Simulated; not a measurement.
# Mg2Ge (Fm-3m) under biaxial strain in the (111) plane, part 2 of 2

Wanted: the shifts of the zone-centre modes of Mg2Ge (Fm-3m) with strain.

DFT PBEsol, scalar-relativistic, plane waves, PAW; PAW set soft_1.

So far, highest optical mode at the zone centre (no LO-TO term) (cm⁻¹): step 4 (zone-centre response at rest) 255; step 6 (strain 4 %) 243.

The database entry behind the starting cell differs from later determinations by our own check (0.1 to 0.3 % short, probably kX units), so it need not match the best structure at ambient conditions.

**8. Zone-centre modes of the member: biaxial strain of -4 % in the (111) plane (continued)**

Without the LO-TO term. Patterns of degenerate modes are one choice out of their space. The modes at Γ (shares of kinetic energy by element, %):

```
mode  frequency (cm⁻¹)  symmetry  Mg %  Ge %
   1               0.0  acoustic    40    60
   2               0.0  acoustic    40    60
   3               0.0  acoustic    40    60
   4             210.9       A2u    60    40
   5             254.9        Eu    60    40
   6             254.9        Eu    60    40
   7             256.9       A1g   100     0
   8             268.5        Eg   100     0
   9             268.5        Eg   100     0
```

The lowest optical mode is real, 211 cm⁻¹, and the highest lies at 268.5 cm⁻¹.

For the highest optical mode at the zone centre (no LO-TO term), step 4 gave 255 cm⁻¹; this run, with strain -4 %, gives 269 cm⁻¹ (+5 %).

**9. All members side by side**

The members are set side by side, also those not shown above.

Stress is positive in compression; energies are extrapolated to zero smearing, and E0 is that at rest; the edges not held and the atoms are relaxed in each cell; all runs use 12×12×12 k points and Gaussian smearing of 0.01 eV. State of the crystal along the series:

```
strain (%)  in-plane stress (GPa)  free strain along [111] (%)  E - E0 (meV/atom)  gap on mesh (eV)
        -4                  5.868                        1.911              29.61                 0
        -3                  4.261                        1.353              16.24                 0
        -2                  2.717                       0.8834              7.058                 0
        -1                  1.312                       0.4271               1.73           0.03205
         0               0.005096                            0                  0           0.08256
         1                 -1.188                      -0.4043              1.619           0.03937
         2                 -2.262                      -0.8177              6.315                 0
         3                 -3.241                       -1.204              13.83                 0
         4                  -4.11                       -1.605              23.89                 0
```

Optical modes are counted from below at rest and tracked from member to member by their patterns, and modes that stay within 0.3 cm⁻¹ of each other stand once; labels, where given, are those at rest, then, where named, those of the strained cell; the edges not held and the atoms are relaxed in each cell; all runs use 12×12×12 k points and Gaussian smearing of 0.01 eV. Optical modes along the series:

```
strain (%)  optical mode 1 T1u to Eu pair part (cm⁻¹)  optical mode 2 T1u to A2u single part (cm⁻¹)  optical mode 3 T2g to Eg pair part (cm⁻¹)  optical mode 4 T2g to A1g single part (cm⁻¹)
        -4                                      254.9                                         210.9                                      268.5                                         256.9
        -3                                      245.4                                         212.1                                      270.8                                         266.1
        -2                                      235.6                                         213.2                                      266.4                                         260.6
        -1                                      225.7                                         214.4                                      261.4                                         258.7
         0                                      215.8                                         215.8                                      255.4                                         255.4
         1                                      205.9                                         217.2                                      249.1                                           252
         2                                      196.1                                           219                                        242                                         248.7
         3                                      186.2                                         220.6                                      235.2                                         242.9
         4                                      176.4                                         222.3                                      230.1                                           243
```

Value and slope at zero strain of a cubic (a lower polynomial where under five rows exist) through the rows within 2 % of rest. Slopes at rest:

```
                                 mode  frequency (cm⁻¹)  shift per percent of strain (cm⁻¹)  shift per GPa of compressive stress (cm⁻¹)
   optical mode 1 T1u to Eu pair part             215.8                               -9.91                                        7.92
optical mode 2 T1u to A2u single part             215.8                                1.39                                       -1.11
   optical mode 3 T2g to Eg pair part             255.5                               -6.15                                        4.92
optical mode 4 T2g to A1g single part             255.5                               -3.47                                        2.78
```

**10. Results**

```
members                                                          : 9
highest optical mode at the zone centre (no LO-TO term), at rest : 255.4 cm⁻¹
biaxial modulus in the (111) plane                               : 125 GPa
optical mode 1 T1u to Eu pair part, shift per percent            : -9.91 cm⁻¹
optical mode 2 T1u to A2u single part, shift per percent         : 1.39 cm⁻¹
optical mode 3 T2g to Eg pair part, shift per percent            : -6.15 cm⁻¹
optical mode 4 T2g to A1g single part, shift per percent         : -3.47 cm⁻¹
```

**Reading.** The stress changes by 1.25 GPa for each percent, a biaxial modulus of 125 GPa in the (111) plane. For each percent the free edge responds with -0.41 %. The strain lowers the symmetry: the level at 255.4 cm⁻¹ splits, into 268.5 and 256.9 cm⁻¹ at -4 %. Within 2 % of rest optical mode 4 T2g to A1g single part bends away from a straight line, so a single slope holds only near rest. The fastest shift in the table of slopes is -9.9 cm⁻¹ for each percent (optical mode 1 T1u to Eu pair part), or 7.9 cm⁻¹ for each GPa of compressive stress. For small strain, the measured shift of a line that Raman or infrared light can see, divided by its slope, estimates the stress, if the state of stress is of this kind. These are harmonic frequencies at zero temperature: anharmonic shifts, linewidths and thermal expansion are left out. With no gap, or one that is small against the smearing, the frequencies hang on the k mesh and the smearing, most of all near Kohn anomalies. The PAW files were made for PBE; the program adapts parts of them to the functional of the run, but their partial waves stay those of PBE, an approximation that was not tested in this session. Only the zone centre was solved, so an instability at another wavevector cannot show here.

Wall times in the study that this comes from, which may hold more runs than are used here (PBEsol, Mg2Ge, 3 atoms, k-mesh 12×12×12, cutoff 420 eV), all on 4 threads of AMD EPYC 9R14 (Zen 4), shared host:

| run | runs | wall time |
| --- | --- | --- |
| cell relaxation | 6 | 8 to 9.9 s each |
| DFPT phonons | 7 | 24 to 33 s each |

[Logs are printed without paths, hosts, clocks, repeated set-up lines and the standing remarks that a program may print on its own settings, such as how far it seeks lower states.]

[Hosts, paths, dates, database ids (printed as entryN), source tags and the programs' standing remarks are cut or masked in the printed files.]
